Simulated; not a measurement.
# Straining ZnSnN2 (Pna2_1): density functionals against G0W0, part 4 of 5

Does the cheap functional get the change of gap under strain right for ZnSnN2 (Pna2_1)?

A semilocal functional, HSE06 and G0W0, plane waves, PAW. Known limits of the many-body steps: not at the basis limit; screening runs away on this mesh; d shell near the gap, gap tends to lie low; no spin-orbit coupling; coarse k mesh.

So far. Step 13 (Hydrostatic -0.5 %: HSE06): The gap stands +1.15 eV against PBE. Step 15 (Uniaxial along z +3.0 %: PBE): At this level the gap is all but closed.

### Step 17. Biaxial in xy -2.0 %: PBE

Level of this step: DFT, PBE, plane waves, PAW; PAW set soft_1.

Contents of input.yaml:

```yaml
crystal:
  lattice:
    - [5.737187638, 0.0, 0.0]
    - [0.0, 6.602705116, 0.0]
    - [0.0, 0.0, 5.48058331]
  atoms:
    - { symbol: Zn, position: [0.5834444436, 0.874627406, 1.0012678596] }
    - { symbol: Zn, position: [0.4165555564, 0.125372594, 0.5012678596] }
    - { symbol: Zn, position: [0.9165555564, 0.374627406, 0.5012678596] }
    - { symbol: Zn, position: [0.0834444436, 0.625372594, 1.0012678596] }
    - { symbol: Sn, position: [0.5895005944, 0.3759045098, 1.0013030576] }
    - { symbol: Sn, position: [0.4104994056, 0.6240954902, 0.5013030576] }
    - { symbol: Sn, position: [0.9104994056, 0.8759045098, 0.5013030576] }
    - { symbol: Sn, position: [0.0895005944, 0.1240954902, 1.0013030576] }
    - { symbol: "N", position: [0.5839950685, 0.3722496515, 0.3776264402] }
    - { symbol: "N", position: [0.4160049315, 0.6277503485, 0.8776264402] }
    - { symbol: "N", position: [0.9160049315, 0.8722496515, 0.8776264402] }
    - { symbol: "N", position: [0.0839950685, 0.1277503485, 0.3776264402] }
    - { symbol: "N", position: [0.5771482234, 0.877353013, 0.3698036528] }
    - { symbol: "N", position: [0.4228517766, 0.122646987, 0.8698036528] }
    - { symbol: "N", position: [0.9228517766, 0.377353013, 0.8698036528] }
    - { symbol: "N", position: [0.0771482234, 0.622646987, 0.3698036528] }
kpoints:
  mp_grid: { grid: [4, 4, 4] }
  band_path:
    path:
      - [0.0, 0.0, 0.0]
      - [0.5, 0.0, 0.0]
      - [0.5, 0.5, 0.0]
      - [0.0, 0.5, 0.0]
      - [0.0, 0.0, 0.5]
      - [0.5, 0.0, 0.5]
      - [0.5, 0.5, 0.5]
      - [0.0, 0.5, 0.5]
    npoints: 1
hamiltonian:
  xc: pbe
  pseudopotentials: { kind: paw, paw: { folder: soft_1 } }
scf:
  occupations: { method: fermi_dirac, width: 0.02 }
  n_extra_bands: 9
output:
  eigenvalues: true
  forces: true
  stress: true
```

Launch:

```
dft run input.yaml --threads 2 --pin off --max-ram 92160MiB --backend cuda --events-out ev --progress --plain --runs-dir out --devices 1 --max-vram 13GiB
```

Numbers of over 12 decimals in the logs are rounded to 6 here.

The program printed:

```text
[...]
GPUs: using 1 of 1 available (devices: 1).
[...]
GPU FFT provider: cuFFT
GPU libraries: cuBLAS 13.8.2, cuFFT 12.4.0, cuSOLVER 12.3.4
Crystal: 16 atoms, lattice volume = 207.610 Å³
Basis set: ecut = 420 eV, 4067 PW (Γ), exchange–correlation on 80×90×80 points (8 copies of the dense FFT grid, shifted against one another)
[...]
k-point 0: bands = [... 68 lower, 9.6922, 10.3505, 10.4823, 10.5196, 10.7384, 13.5122, 14.2023, 14.8239, ... 5 higher]
  k-point 1: bands = [... 68 lower, 9.7505, 9.7814, 10.3440, 10.3766, 12.0825, 13.4707, 13.5894, 14.7190, ... 5 higher]
  k-point 2: bands = [... 68 lower, 10.0224, 10.0224, 10.0574, 10.0574, 13.1317, 13.1317, 13.8336, 13.8336, ... 5 higher]
  k-point 26: bands = [... 68 lower, 8.9725, 8.9725, 9.1861, 9.1861, 14.1490, 14.1490, 14.1782, 14.1782, ... 5 higher]
[key lines of the parts left out:]
SCF converged after 11 iterations
Free energy (F): -40443.787936 eV
Fermi energy:    10.630514 eV
P = ⅓ Tr σ = 10.7215 GPa (107.215 kbar)
```

The job ended after 12 s (1 × NVIDIA H100 80GB HBM3 (shared by 6 runs) with 2 threads of AMD EPYC 7R13 (Zen 3), shared host; peak memory 1 GiB; 11 s of CPU time).

Numbers from this step:

| Item | Value |
| --- | --- |
| pressure | 10.72 GPa |
| gap | 0.2188 eV |
| valence top at | Γ |
| conduction bottom at | Γ |
| least direct gap | 0.2188 eV |

The gap is direct, at Γ. The pressure of 11 GPa says that this functional would expand the cell; it is kept.

### Step 18. Biaxial in xy -2.0 %: G0W0

This step: G0W0 on PBE, plane waves, PAW; PAW set soft_1.

Edit input.yaml of step 17 so:

```diff
@@ -23,14 +23,3 @@
 kpoints:
-  mp_grid: { grid: [4, 4, 4] }
-  band_path:
-    path:
-      - [0.0, 0.0, 0.0]
-      - [0.5, 0.0, 0.0]
-      - [0.5, 0.5, 0.0]
-      - [0.0, 0.5, 0.0]
-      - [0.0, 0.0, 0.5]
-      - [0.5, 0.0, 0.5]
-      - [0.5, 0.5, 0.5]
-      - [0.0, 0.5, 0.5]
-    npoints: 1
+  mp_grid: { grid: [2, 2, 2] }
 hamiltonian:
@@ -39,7 +28,8 @@
 scf:
-  occupations: { method: fermi_dirac, width: 0.02 }
-  n_extra_bands: 9
-output:
-  eigenvalues: true
-  forces: true
-  stress: true
+  occupations: { method: fixed }
+gw:
+  n_empty_bands: 813
+  ecut_chi: 140
+  qp_bands: [v4, c4]
+  qp_kpoints: band_edges
+  screening: { model: contour_deformation }
```

The program printed:

```text
GPUs: using 1 of 1 available (devices: 1).
[...]
GPU FFT provider: cuFFT
GPU libraries: cuBLAS 13.8.2, cuFFT 12.4.0, cuSOLVER 12.3.4
Crystal: 16 atoms, lattice volume = 207.610 Å³
Basis set: ecut = 420 eV, 4067 PW (Γ)
Bands: 88, of which v1, the nominal top of the filled ones, is band 72 counted from 1 (71 counted from 0)
Symmetry: 4 space group operations
[...]
k-points: 8
[...]
0    76     14.8293    -9.6532    -4.5827   -14.3588  0.7477    14.9528    14.9521  root
[...]
7    73     14.1575   -11.1542    -4.5950   -16.0698  0.7306    14.4810    14.4782  root
     7    74     14.1575   -11.1542    -4.5950   -16.0698  0.7306    14.4810    14.4782  root
     7    75     14.1864   -11.3409    -4.6642   -16.3532  0.7295    14.5383    14.5345  root
     7    76     14.1864   -11.3409    -4.6642   -16.3532  0.7295    14.5383    14.5345  root
[key lines of the parts left out:]
SCF converged after 11 iterations
Free energy (F): -40443.595981 eV
Fermi energy:    10.534626 eV
```

Run time: 52 s. Hardware: 1 × NVIDIA H100 80GB HBM3 (shared by 6 runs) with 2 threads; peak memory 2.6 GiB; 75 s of CPU time.

This step gave:

- bands summed: 885
- RPA ε∞ on this mesh (eigenvalues): 231.7, 619.2, 934.1
- plane waves in the screening matrix: 793
- G0W0 gap on the mesh: 0.7477 eV
- k of the valence top: 0, 0, 0
- k of the conduction bottom: 0, 0, 0
- starting gap on the mesh: 0.2113 eV
- least direct G0W0 gap on the computed points: 0.7477 eV

The gap on the mesh goes from 0.21 eV to 0.75 eV, a correction of +0.54 eV. Between the two edge states, bare exchange in place of the xc potential would open the gap by 8.03 eV, and correlation takes back 7.49 eV.

### Step 19. Biaxial in xy -2.0 %: HSE06

This step: DFT, HSE06, plane waves, PAW; PAW set soft_1.

Edit input.yaml of step 18 so:

```diff
@@ -24,4 +24,15 @@
   mp_grid: { grid: [2, 2, 2] }
+  band_path:
+    path:
+      - [0.0, 0.0, 0.0]
+      - [0.5, 0.0, 0.0]
+      - [0.5, 0.5, 0.0]
+      - [0.0, 0.5, 0.0]
+      - [0.0, 0.0, 0.5]
+      - [0.5, 0.0, 0.5]
+      - [0.5, 0.5, 0.5]
+      - [0.0, 0.5, 0.5]
+    npoints: 1
 hamiltonian:
-  xc: pbe
+  xc: hse06
   pseudopotentials: { kind: paw, paw: { folder: soft_1 } }
@@ -29,7 +40,4 @@
   occupations: { method: fixed }
-gw:
-  n_empty_bands: 813
-  ecut_chi: 140
-  qp_bands: [v4, c4]
-  qp_kpoints: band_edges
-  screening: { model: contour_deformation }
+  n_extra_bands: 9
+output:
+  eigenvalues: true
```

The program printed:

```text
[...]
GPUs: using 1 of 1 available (devices: 1).
[...]
GPU FFT provider: cuFFT
GPU libraries: cuBLAS 13.8.2, cuFFT 12.4.0, cuSOLVER 12.3.4
Crystal: 16 atoms, lattice volume = 207.610 Å³
Basis set: ecut = 420 eV, 4067 PW (Γ)
Bands: 81, of which v1, the nominal top of the filled ones, is band 72 counted from 1 (71 counted from 0)
Symmetry: 4 space group operations
[...]
k-points: 8
[...]
Fermi energy:    9.682612 eV
[...]
--- Band table (eV; the first three rows and the last of 8) ---
  k-point 0: bands = [... 68 lower, 8.7205, 9.5160, 9.6376, 9.6826, 11.0768, 14.0561, 14.8050, 15.2311, ... 5 higher]
  k-point 1: bands = [... 68 lower, 9.1239, 9.1239, 9.1639, 9.1639, 13.6159, 13.6159, 14.2523, 14.2523, ... 5 higher]
  k-point 2: bands = [... 68 lower, 8.9804, 8.9804, 9.1547, 9.1547, 13.2174, 13.2174, 15.2670, 15.2670, ... 5 higher]
  k-point 7: bands = [... 68 lower, 7.9526, 7.9526, 8.1871, 8.1871, 14.6398, 14.6398, 14.7043, 14.7043, ... 5 higher]
[key lines of the parts left out:]
Free energy (F): -40459.557561 eV
```

Run time: 56 s. Hardware: 1 × NVIDIA H100 80GB HBM3 (shared by 6 runs) with 2 threads; peak memory 1.4 GiB.

Numbers from this step:

* gap: 1.394 eV
* valence top at: Γ
* conduction bottom at: Γ
* least direct gap: 1.394 eV

The gap stands +1.18 eV against PBE.

### Step 20. Uniaxial along x -1.5 %: relaxing the ions

This step: DFT, PBE, plane waves, PAW; PAW set soft_1.

The cell differs from the one that the last finished run ended in (a 5.737 → 5.766 Å, b 6.603 → 6.737 Å).

Contents of input.yaml:

```yaml
crystal:
  lattice:
    - [5.7664590035, 0.0, 0.0]
    - [0.0, 6.7374542, 0.0]
    - [0.0, 0.0, 5.48058331]
  atoms:
    - { symbol: Zn, position: [0.5830040853, 0.8749687273, 0.9988359528] }
    - { symbol: Zn, position: [0.4169959147, 0.1250312727, 0.4988359528] }
    - { symbol: Zn, position: [0.9169959147, 0.3749687273, 0.4988359528] }
    - { symbol: Zn, position: [0.0830040853, 0.6250312727, 0.9988359528] }
    - { symbol: Sn, position: [0.5882834339, 0.3750662699, 0.9992781877] }
    - { symbol: Sn, position: [0.4117165661, 0.6249337301, 0.4992781877] }
    - { symbol: Sn, position: [0.9117165661, 0.8750662699, 0.4992781877] }
    - { symbol: Sn, position: [0.0882834339, 0.1249337301, 0.9992781877] }
    - { symbol: "N", position: [0.5831023642, 0.3734517169, 0.379240828] }
    - { symbol: "N", position: [0.4168976358, 0.6265482831, 0.879240828] }
    - { symbol: "N", position: [0.9168976358, 0.8734517169, 0.879240828] }
    - { symbol: "N", position: [0.0831023642, 0.1265482831, 0.379240828] }
    - { symbol: "N", position: [0.5791895146, 0.8766456735, 0.3726460416] }
    - { symbol: "N", position: [0.4208104854, 0.1233543265, 0.8726460416] }
    - { symbol: "N", position: [0.9208104854, 0.3766456735, 0.8726460416] }
    - { symbol: "N", position: [0.0791895146, 0.6233543265, 0.3726460416] }
kpoints:
  mp_grid: { grid: [4, 4, 4] }
hamiltonian:
  xc: pbe
  pseudopotentials: { kind: paw, paw: { folder: soft_1 } }
scf:
  occupations: { method: fermi_dirac, width: 0.02 }
relax:
  f_tol: 0.01
```

The program printed:

```text
GPUs: using 1 of 1 available (devices: 1).
[...]
GPU FFT provider: cuFFT
GPU libraries: cuBLAS 13.8.2, cuFFT 12.4.0, cuSOLVER 12.3.4
Crystal: 16 atoms, lattice volume = 212.928 Å³
Basis set: ecut = 420 eV, 4175 PW (Γ), exchange–correlation on 80×96×80 points (8 copies of the dense FFT grid, shifted against one another)
Bands: 88, of which v1, the nominal top of the filled ones, is band 72 counted from 1 (71 counted from 0)
[...]
- { symbol: Sn, position: [0.088312, 0.124372, 0.999911] }
    - { symbol: N, position: [0.581939, 0.373049, 0.378519] }
    - { symbol: N, position: [0.418061, 0.626951, 0.878519] }
    - { symbol: N, position: [0.918061, 0.873049, 0.878519] }
    - { symbol: N, position: [0.081939, 0.126951, 0.378519] }
    - { symbol: N, position: [0.576440, 0.876800, 0.371764] }
    - { symbol: N, position: [0.423560, 0.123200, 0.871764] }
    - { symbol: N, position: [0.923560, 0.376800, 0.871764] }
    - { symbol: N, position: [0.076440, 0.623200, 0.371764] }
[key lines of the parts left out:]
SCF converged after 6 iterations
Free energy (F): -40444.087218 eV
Fermi energy:    10.177004 eV
```

Elapsed: 11 s, on 1 × NVIDIA H100 80GB HBM3 (shared by 6 runs) with 2 threads; peak memory 1 GiB; 13 s of CPU time.

The steps of the relaxation:

| step | energy less that of the first step (eV) | largest force component (eV/Å) |
| --- | --- | --- |
| 1 | 0.0000 | 0.2520 |
| 2 | -0.0099 | 0.0804 |
| 3 | -0.0124 | 0.0210 |
| 4 | -0.0126 | 0.0031 |

The run keeps the 4 symmetry operations that it works with, so distortions that break them were not tested.

The atoms that moved most (Å):

| atom | dx | dy | dz | length |
| --- | --- | --- | --- | --- |
| N14 | 0.016 | -0.001 | -0.005 | 0.017 |
| N13 | -0.016 | 0.001 | -0.005 | 0.017 |
| N16 | -0.016 | -0.001 | -0.005 | 0.017 |
| N15 | 0.016 | 0.001 | -0.005 | 0.017 |
| N11 | 0.007 | -0.003 | -0.004 | 0.008 |
| N12 | -0.007 | 0.003 | -0.004 | 0.008 |
| N10 | 0.007 | 0.003 | -0.004 | 0.008 |
| N9 | -0.007 | -0.003 | -0.004 | 0.008 |

### Step 21. Uniaxial along x -1.5 %: PBE

Contents of input.yaml:

```yaml
crystal:
  lattice:
    - [5.7664590035, 0.0, 0.0]
    - [0.0, 6.7374542, 0.0]
    - [0.0, 0.0, 5.48058331]
  atoms:
    - { symbol: Zn, position: [0.5826098662, 0.8746390824, 0.99980706] }
    - { symbol: Zn, position: [0.4173901338, 0.1253609176, 0.49980706] }
    - { symbol: Zn, position: [0.9173901338, 0.3746390824, 0.49980706] }
    - { symbol: Zn, position: [0.0826098662, 0.6253609176, 0.99980706] }
    - { symbol: Sn, position: [0.5883122222, 0.3756279075, 0.999910856] }
    - { symbol: Sn, position: [0.4116877778, 0.6243720925, 0.499910856] }
    - { symbol: Sn, position: [0.9116877778, 0.8756279075, 0.499910856] }
    - { symbol: Sn, position: [0.0883122222, 0.1243720925, 0.999910856] }
    - { symbol: "N", position: [0.5819389299, 0.3730493419, 0.3785190308] }
    - { symbol: "N", position: [0.4180610701, 0.6269506581, 0.8785190308] }
    - { symbol: "N", position: [0.9180610701, 0.8730493419, 0.8785190308] }
    - { symbol: "N", position: [0.0819389299, 0.1269506581, 0.3785190308] }
    - { symbol: "N", position: [0.5764396821, 0.8767996532, 0.3717640633] }
    - { symbol: "N", position: [0.4235603179, 0.1232003468, 0.8717640633] }
    - { symbol: "N", position: [0.9235603179, 0.3767996532, 0.8717640633] }
    - { symbol: "N", position: [0.0764396821, 0.6232003468, 0.3717640633] }
kpoints:
  mp_grid: { grid: [4, 4, 4] }
  band_path:
    path:
      - [0.0, 0.0, 0.0]
      - [0.5, 0.0, 0.0]
      - [0.5, 0.5, 0.0]
      - [0.0, 0.5, 0.0]
      - [0.0, 0.0, 0.5]
      - [0.5, 0.0, 0.5]
      - [0.5, 0.5, 0.5]
      - [0.0, 0.5, 0.5]
    npoints: 1
hamiltonian:
  xc: pbe
  pseudopotentials: { kind: paw, paw: { folder: soft_1 } }
scf:
  occupations: { method: fermi_dirac, width: 0.02 }
  n_extra_bands: 9
output:
  eigenvalues: true
  forces: true
  stress: true
```

The program printed:

```text
[...]
GPUs: using 1 of 1 available (devices: 1).
[...]
GPU FFT provider: cuFFT
GPU libraries: cuBLAS 13.8.2, cuFFT 12.4.0, cuSOLVER 12.3.4
Crystal: 16 atoms, lattice volume = 212.928 Å³
Basis set: ecut = 420 eV, 4175 PW (Γ), exchange–correlation on 80×96×80 points (8 copies of the dense FFT grid, shifted against one another)
[...]
k-point 0: bands = [... 68 lower, 9.3212, 9.9670, 10.0456, 10.0717, 10.2771, 12.9229, 13.6778, 14.2389, ... 5 higher]
  k-point 1: bands = [... 68 lower, 9.3194, 9.3769, 9.9009, 9.9403, 11.6269, 12.9094, 13.1241, 14.1821, ... 5 higher]
  k-point 2: bands = [... 68 lower, 9.5814, 9.5814, 9.6345, 9.6345, 12.6357, 12.6357, 13.4013, 13.4013, ... 5 higher]
  k-point 26: bands = [... 68 lower, 8.6473, 8.6473, 8.8671, 8.8671, 13.7144, 13.7144, 13.7242, 13.7242, ... 5 higher]
[key lines of the parts left out:]
SCF converged after 11 iterations
Free energy (F): -40444.087218 eV
Fermi energy:    10.176986 eV
P = ⅓ Tr σ = 6.4720 GPa (64.720 kbar)
```

The job ended after 14 s (1 × NVIDIA H100 80GB HBM3 (shared by 6 runs) with 2 threads; peak memory 1 GiB).

This step gave:

```
pressure             : 6.472 GPa
gap                  : 0.2055 eV
valence top at       : Γ
conduction bottom at : Γ
least direct gap     : 0.2055 eV
```

The gap is direct, at Γ. The pressure of 6 GPa says that this functional would expand the cell; it is kept.

[end of part 4 of 5]

[Paths, hosts, dates, memory and timing lines, banners, echoed tables and standing remarks are left out of the program output.]

[Logs are printed without paths, hosts, clocks, repeated set-up lines and the standing remarks that a program may print on its own settings, such as how far it seeks lower states.]

[Runs of the session that timed out or met a known fault of the program may be left out.]

[Cells called generated may have been cut or substituted from an entry of the Crystallography Open Database or the Materials Project.]

[Hosts, paths, dates, database ids (printed as entryN), source tags and the programs' standing remarks are cut or masked in the printed files.]
